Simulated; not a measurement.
## Angle-resolved view of the (111) face of fcc Ir (6-atom slab)

Aim: the bands that angle-resolved photoemission would see on the (111) face of fcc Ir (6-atom slab), and the vacuum level. Spin–orbit coupling is left out of the bands unless a step names it.

What experiments report for this system:
- Work function, clean Ir(111): 5.79 eV (monochromatic two-photon photoemission, low-energy cutoff; clean Ir(111) single-crystal surface). “Trapping Surface Electrons on Graphene Layers and Islands”, 2011, arxiv:1109.1948.
- Work function, clean Ir(111): 5.7 eV (clean metal surface, literature; Literature value; table row is inconsistent (5.70 minus 0.8 is not the listed 5.10), so a misprint is possible). Quoted in “Low-Energy Electron Reflectivity of Graphene on Copper and other Substrates”, 2013, arxiv:1303.2904.
- Band energy, onset of hole-like surface state of clean Ir(111) against Fermi level: -380 meV (scanning tunnelling spectroscopy dI/dV; clean single crystal, sputtered and annealed in UHV; 5 K; step onset in dI/dV of a hole-like surface state, not a bulk band edge). “Epitaxial hexagonal boron nitride on Ir(111): A work function template”, 2014, arxiv:1404.7371.

Program: an electronic-structure code. Level of theory: DFT, PBEsol, plane-wave PAW, default files, scalar-relativistic. Results are calculated unless marked as measured.

Report form: the programs' logs are mostly left out.

### Step 1. Starting point

The cell holds 6 atoms: 6 Ir. Its edges and angles: a = 2.709 Å, b = 2.709 Å, c = 24.060 Å, α = 90.0°, β = 90.0°, γ = 60.0°. It derives from Ir. How the cell was made: stoichiometric; both faces alike. Regions: L1, 1 atom (1 Ir); L2, 1 atom (1 Ir); L3, 1 atom (1 Ir); mid, 1 atom (1 Ir); rest, 2 atoms (2 Ir). Vacuum lies along c.

### Step 2. Relaxation

The cut or typed positions aren't at rest, and spectra shift with geometry, so the relaxation comes first. 2 atoms are held to stand for the bulk.

Input file input.yaml:

```yaml
crystal:
  lattice:
    - [2.7090675001, 0.0, 0.0]
    - [1.35453375, 2.3461212756, 0.0]
    - [0.0, 0.0, 24.0597217566]
  atoms:
    - { symbol: Ir, position: [0.0, 0.0, 0.729838937] }
    - { symbol: Ir, position: [0.333333333, 0.333333333, 0.637903362] }
    - { symbol: Ir, position: [0.666666667, 0.666666667, 0.545967787] }
    - { symbol: Ir, position: [0.0, 0.0, 0.454032213] }
    - { symbol: Ir, position: [0.333333333, 0.333333333, 0.362096638] }
    - { symbol: Ir, position: [0.666666667, 0.666666667, 0.270161063] }
kpoints:
  mp_grid: { grid: [12, 12, 1] }
scf:
  occupations: { method: fermi_dirac, width: 0.05 }
  n_extra_bands: 8
hamiltonian:
  xc: pbesol
  pseudopotentials: { kind: paw }
output:
  forces: true
  write_potential: true
  volumetric_format: []
relax:
  f_tol: 0.03
  max_steps: 45
  constraints: [{ sites: [2, 3] }]
```

Command:

```sh
> dft run input.yaml --threads 4 --pin off --max-ram 8192MiB --backend cpu --events-out ev --progress --plain --runs-dir out
```

The job ended after 8.8 s (4 threads of Intel Xeon at 2.80GHz (Skylake/Cascade Lake), shared host; peak memory 0.6 GiB; 30 s of CPU time).

The steps of the relaxation:

| step | energy less that of the first step (eV) | largest force component (eV/Å) |
| --- | --- | --- |
| 1 | 0.0000 | 0.5216 |
| 2 | 0.0425 | 0.9318 |
| 3 | -0.0273 | 0.0657 |
| 4 | -0.0277 | 0.0023 |

Relaxation step 2 was tried and not accepted.

The run keeps the 12 symmetry operations that it works with, so distortions that break them were not tested.

The atoms that moved most (Å):

```
atom     dx     dy      dz  length
 Ir1  0.000  0.000  -0.057   0.057
 Ir6  0.000  0.000   0.057   0.057
 Ir2  0.000  0.000  -0.008   0.008
 Ir5  0.000  0.000   0.008   0.008
```

Numbers from this step:

```yaml
free_energy: -70792.1243 eV
energy_at_zero_smearing: -70792.0991 eV
smearing_term_ts: 0.05037 eV
fermi_energy: 11.70 eV
symmetry_operations: 12
work_function_upper_face: 5.624 eV
work_function_lower_face: 5.624 eV
```

The relaxation ends 4.6 meV an atom lower, with a largest force component of 0.0023 eV/Å on the free atoms.

### Step 3. Bands by layer

This is the main run. States are solved along the surface zone's path and weighed by where they lie along the normal, since photoemission sees the top layers.

Input file input.yaml:

```yaml
crystal:
  lattice:
    - [2.7090675001, 0.0, 0.0]
    - [1.35453375, 2.3461212756, 0.0]
    - [0.0, 0.0, 24.0597217566]
  atoms:
    - { symbol: Ir, position: [0.0, 0.0, 0.7274669007] }
    - { symbol: Ir, position: [0.3333333333, 0.3333333333, 0.6375549429] }
    - { symbol: Ir, position: [0.6666666667, 0.6666666667, 0.545967787] }
    - { symbol: Ir, position: [0.0, 0.0, 0.454032213] }
    - { symbol: Ir, position: [0.3333333333, 0.3333333333, 0.3624450571] }
    - { symbol: Ir, position: [0.6666666667, 0.6666666667, 0.2725330993] }
kpoints:
  mp_grid: { grid: [18, 18, 1] }
scf:
  occupations: { method: fermi_dirac, width: 0.05 }
  n_extra_bands: 8
hamiltonian:
  xc: pbesol
  pseudopotentials: { kind: paw }
output:
  forces: true
  write_potential: true
  volumetric_format: []
  dos:
    projected: true
    de: 0.05
    e_range: [-30, 12]
    method: { smearing: { sigma: 0.15, scheme: gaussian } }
  eigenstates:
    kpoints:
      - [-0.33333333, 0.33333333, 0.0]
      - [-0.36666667, 0.31666667, 0.0]
      - [-0.4, 0.3, 0.0]
      - [-0.43333333, 0.28333333, 0.0]
      - [-0.46666667, 0.26666667, 0.0]
      - [0.5, 0.25, 0.0]
      # [... 40 more points ...]
      - [-0.36666667, 0.26666667, 0.0]
      - [-0.35, 0.3, 0.0]
    e_range: [-8.0, 4.0]
    unfold:
      supercell_matrix: [[1, 0, 0], [0, 1, 0], [0, 0, 1]]
      layers:
        axis: 3
        edges: [0.10628, 0.408238, 0.408338, 0.591661, 0.591761, 0.89372]
```

The job ended after 10 s (4 threads; peak memory 0.72 GiB; 37 s of CPU time).

This step gave:

```
free energy                                    : -70792.1036 eV
energy at zero smearing                        : -70792.0784 eV
smearing term TS                               : 0.05044 eV
Fermi energy                                   : 11.72 eV
zero of energy                                 : Fermi level
share of occupied states in no projected shell : 0.0221 of the occupied states in the window
DOS at the Fermi level                         : 6.309 states/eV/cell
work function, upper face                      : 5.613 eV
work function, lower face                      : 5.613 eV
```

A(k,E), total over k along the path and E. Zero: Fermi level.

Ten even steps from '_' (0.2 eV⁻¹) to '@' (12.6 eV⁻¹), each cell a mean:
```
--::..__..--==::..::::..::............::++==::--::::--------
::::....__..----......------..::::..::==++::::::::..::::::::
__..........::::::::::------::....::--==::....__........____
____....::--::::::::--========::::------..::......::......__
::::::::::::----::::====++====--::::--::::..........::..::::
--::::::::::::::------::..::----------..::..____....::..::--
::::::::..::::==++--..______..::----::::::........::::--::::
__....::::::------::..........::==--::::::..::........::::__
::::::....::----==--==::..::----====--::..............::::::
========::....::==**++++**++++**++--==----::::::::::--::--==
......::::....--==**##******####++====----::::::::::::--....
::::::::::--==------**@@@@@@**==----::------::::::--::::::::
----::::--==--::::--==++++++==--::::::::::::::::::..::::::--
....::------::::------......------::::::....................
::::----::::------::..________::----::..______......::::::::
======----------::______________..::......________..::--====
======----====::__________________..................::--====
====--::::::--..__________________..::::..________..::----==
--------::::..::..________________::::::::::::::::::::------
__..::--::..__..::______________::....::::::::--::::--::..__
______..::....__..::__________..::......::::::::----::..____
__________..______..::______::::__......::::::--::::..______
```
Columns: k along the path (Å⁻¹) from 0 to 3.66; rows upwards: E (eV) from -7.7 to 0.353.

A(k,E), top over k along the path and E. Zero: Fermi level.

Ten even steps from '_' (0.06 eV⁻¹) to '@' (3.80 eV⁻¹), each cell a mean:
```
==::..__..--++::::--::..::::....::....--++==--==::--========
--::::..__..==--......--==--::::::..::++++::--::--::::::::--
__....::::..::------::======--::..::====--::..__::::::::____
......::------::----==**++++++----------::--......--..::::..
==------::::----::--++++++++++==--------::::::::....::..::--
::::..::::..::--======::..::--==------..::....__....::....::
::::::....::::==++==..______..--====--::::....::::::::--::::
__......::::--====--..........::++==::--::..::::::....--::__
----::::::--========++--::--====++**++--..::..........::----
##******--::..::==****%%%%%%**##**==++------::::::::----==##
......----....--++##%%######%%##++====----::::::::::----::::
::::::::--==++==----**@@@@@@**==----::------::::::--::::::::
--::::::--====--::--==========--::::::::::::::::::..::::::--
....--====----::------......::----::::::..............::::..
--------::::------::__________..----::..________......::::--
++++==----------::______________..::......________..::--==++
++++==========::__________________..................::==++++
====--::::::--::__________________..::--::..____..::------==
------==--::..::..________________::------------------==----
__..::::::..__..--..____________::::..::::--------::--::..__
________......__..--__________::::__....::::::::----::..____
__________..__..__..--..__..--::__......::--------::..______
```
Columns: k along the path (Å⁻¹) from 0 to 3.66; rows upwards: E (eV) from -7.7 to 0.353.

A(k,E), middle over k along the path and E. Zero: Fermi level.

Ten even steps from '_' (0.04 eV⁻¹) to '@' (5.01 eV⁻¹), each cell a mean:
```
::..______::::..........__....__..____..==--........::::::::
....______..::....__..::::::..::......--==..................
____________........................::--::..____....__..____
__________....::..::::--::--::::::::::--................____
............::::....::==**==::::....--::........____........
==--------::::::::::--::..::--::::::--....______..__....::==
------::::::::----::..______..::::--::............::....::--
__....::::::::::--..__......__..--::......................__
________....::::--::::......::::----....__..............____
____....____..::==++--::::::--++==----::::::....::::--..____
____________..::==++##**++++##**======----::::........::..__
------::..::::::::--++%%@@@@**----::::--==----::::::....----
==--::::==--::..::--==++****==--....::::................::==
....::------::::----==::..::--==--::::::....................
....::--::::----==--..______..::----::______........::::::..
------::----::----..____________::::......__________::------
====----------::__________________....____............::--==
==--::..::----..__________________..::::..________....::--==
++==----::......__________________..................::----++
..::--==::..__....________________......::........::--::::..
______..--....__..______________........::------------::____
__________::______..__________..........::::::::::--::______
```
Columns: k along the path (Å⁻¹) from 0 to 3.66; rows upwards: E (eV) from -7.7 to 0.353.

Peaks of A(k,E) at the labelled points: for each region the eleven nearest the zero at most, each over 6 % of that point's highest, and the highest may be left out; weight and spread sum the levels within three half widths or 0.3 eV, so near peaks share levels. Peaks of the spectral function, the first 40 of 64 rows:

```
point  weight on  E (eV)  A (1/eV)  weight near the peak  rms spread of levels (eV)
    K      total    -6.4     7.226                     3                      0.013
    K      total   -5.94     7.882                     7                      0.307
    K      total    -5.5     8.037                     8                      0.308
    K      total   -5.18     5.848                     5                      0.169
    K      total   -4.18     6.259                     4                      0.153
    K      total   -3.06     8.824                     4                      0.013
    K      total   -1.82       6.5                     3                      0.041
    K      total   -1.28     4.938                     2                          0
    K      total    0.02     5.376                     3                      0.136
    K        top    -6.4     1.709                 0.659                      0.012
    K        top   -5.94     2.734                 2.129                      0.271
    K        top    -5.5      2.45                 2.837                      0.326
    K        top   -5.16     2.352                 1.746                      0.174
    K        top   -4.18     1.633                 1.014                      0.152
    K        top   -3.06     4.278                  1.98                      0.013
    K        top   -1.84     1.394                 0.553                      0.021
    K        top   -1.28     2.146                 0.933                          0
    K        top    0.02      2.15                 1.261                      0.136
    K        top     0.3     1.776                 2.022                       0.24
    K     middle    -6.4     3.805                 1.679                      0.013
    K     middle   -5.94      2.41                  2.74                      0.354
    K     middle    -5.5     3.134                 2.323                      0.253
    K     middle   -4.18     2.993                 1.971                      0.153
    K     middle    -1.8     3.773                 1.895                      0.044
    K     middle    0.04     1.079                 1.784                      0.185
    Γ      total    -3.8     13.58                    11                      0.202
    Γ      total   -3.12     9.578                     5                      0.145
    Γ      total   -2.38     2.969                     1                          0
    Γ      total   -1.24     9.735                     6                      0.142
    Γ      total   -0.98     6.594                     6                      0.142
    Γ      total   -0.28     6.691                     4                       0.15
    Γ        top   -3.88     4.219                 3.466                       0.22
    Γ        top   -3.12     4.133                  2.26                      0.145
    Γ        top   -2.38     0.971                 0.311                          0
    Γ        top   -1.22     2.684                 1.866                      0.149
    Γ        top   -0.96     2.446                 1.866                      0.149
    Γ        top    -0.3     2.335                 1.481                      0.163
    Γ        top       0     1.598                 1.481                      0.163
    Γ     middle   -4.22     3.703                 2.735                      0.153
    Γ     middle   -3.74      5.69                 3.866                      0.142
```

The DOS has structure finer than the step of the table below, so its rows give means over 0.5 eV, whole bins alone (the curve runs from -12.8 to 0.075 eV). Peaks (eV: height): total -3.73: 10.9, -3.02: 10.6, -2.02: 8.11, -1.12: 8.22; Ir 5d -3.73: 9.96, -3.02: 9.77, -2.02: 7.47, -1.12: 7.54; Ir 6s -8.93: 0.916, -8.32: 1.24, -7.83: 1.51, -7.42: 1.60; Ir 6p* -3.62: 0.280, -2.92: 0.301, -1.12: 0.272, -0.42: 0.277.

* holds the states left over by the projection beside any projected weight of its own. The DOS by E, zero at the Fermi level; means over each step; values in states/eV/cell:

```
E (eV)   total    Ir 5d   Ir 6s   Ir 6p*
 -12.0       0        0       0        0
 -11.5  3.4e-4        0  3.4e-4   1.6e-6
 -11.0  0.0908   1.7e-4  0.0900   5.8e-4
 -10.5   0.205  0.00149   0.201  0.00222
 -10.0   0.379  0.00743   0.366  0.00592
  -9.5   0.475   0.0197   0.446  0.00937
  -9.0   0.716   0.0674   0.632   0.0160
  -8.5   0.943    0.183   0.738   0.0210
  -8.0    2.41     1.24    1.13   0.0330
  -7.5    4.61     3.12    1.43   0.0557
  -7.0    5.89     4.69    1.13   0.0690
  -6.5    7.21     6.19   0.914    0.100
  -6.0    5.19     4.70   0.397   0.0936
  -5.5    5.67     5.33   0.198    0.137
  -5.0    6.15     5.75   0.247    0.154
  -4.5    6.49     5.92   0.385    0.177
  -4.0    8.23     7.55   0.456    0.224
  -3.5    9.59     8.86   0.470    0.259
  -3.0    9.22     8.41   0.521    0.283
  -2.5    5.52     4.95   0.342    0.233
  -2.0    7.15     6.53   0.380    0.241
  -1.5    5.88     5.42   0.271    0.193
  -1.0    6.99     6.40   0.350    0.240
  -0.5    6.10     5.60   0.269    0.226
```

This run's widths, added to any smearing of the DOS itself: Gaussian 0.45 eV, Lorentzian 0.1 eV. Intensity against binding energy, zero at the Fermi level; values in % of the maximum within 13 eV:

| binding energy (eV) | 21.2 eV | 60 eV | 150 eV | 1486.7 eV | 8047.8 eV |
| --- | --- | --- | --- | --- | --- |
| -1.0 | 1.02 | 1.02 | 1.03 | 1.01 | 1.01 |
| -0.5 | 2.92 | 2.94 | 2.94 | 2.90 | 2.89 |
| 0.0 | 32.2 | 32.6 | 32.5 | 32.0 | 31.8 |
| 0.5 | 62.6 | 62.9 | 63.0 | 62.1 | 61.8 |
| 1.0 | 71.0 | 71.7 | 71.7 | 70.4 | 70.3 |
| 1.5 | 64.7 | 63.8 | 64.7 | 64.5 | 64.4 |
| 2.0 | 72.2 | 71.8 | 72.6 | 71.9 | 72.0 |
| 2.5 | 63.8 | 64.9 | 64.8 | 63.2 | 63.4 |
| 3.0 | 93.2 | 95.6 | 94.9 | 92.3 | 92.3 |
| 3.5 | 99.6 | 98.2 | 99.7 | 99.4 | 99.3 |
| 4.0 | 85.4 | 82.3 | 85.0 | 85.8 | 86.1 |
| 4.5 | 68.1 | 64.9 | 67.5 | 68.6 | 68.9 |
| 5.0 | 65.0 | 62.0 | 64.2 | 65.3 | 65.1 |
| 5.5 | 60.3 | 58.0 | 59.7 | 60.5 | 60.2 |
| 6.0 | 56.0 | 53.6 | 56.2 | 56.7 | 57.5 |
| 6.5 | 66.5 | 63.3 | 67.8 | 68.0 | 70.7 |
| 7.0 | 52.4 | 47.6 | 53.9 | 54.7 | 59.3 |
| 7.5 | 35.1 | 31.4 | 37.9 | 37.8 | 44.0 |
| 8.0 | 15.3 | 13.5 | 18.0 | 17.4 | 22.8 |
| 8.5 | 3.83 | 3.34 | 6.00 | 5.12 | 8.92 |
| 9.0 | 1.63 | 1.41 | 3.45 | 2.64 | 5.73 |
| 9.5 | 0.853 | 0.733 | 2.20 | 1.59 | 3.87 |
| 10.0 | 0.549 | 0.468 | 1.63 | 1.14 | 2.97 |
| 10.5 | 0.361 | 0.313 | 1.00 | 0.722 | 1.83 |
| 11.0 | 0.257 | 0.231 | 0.549 | 0.423 | 0.929 |
| 11.5 | - | 0.182 | 0.231 | 0.216 | 0.283 |
| 12.0 | - | 0.154 | 0.177 | 0.172 | 0.199 |
| 12.5 | - | 0.133 | 0.149 | 0.146 | 0.164 |

(Part 1 of 2 ends here.)

[Logs are printed without paths, hosts, clocks, repeated set-up lines and the standing remarks that a program may print on its own settings, such as how far it seeks lower states.]

[Hosts, paths, dates, database ids (printed as entryN), source tags and the programs' standing remarks are cut or masked in the printed files.]

[Maps of the electrostatic potential energy from the program leave out the sawtooth potential of an applied field or a dipole correction, so their vacuum need not be flat; work functions include it.]
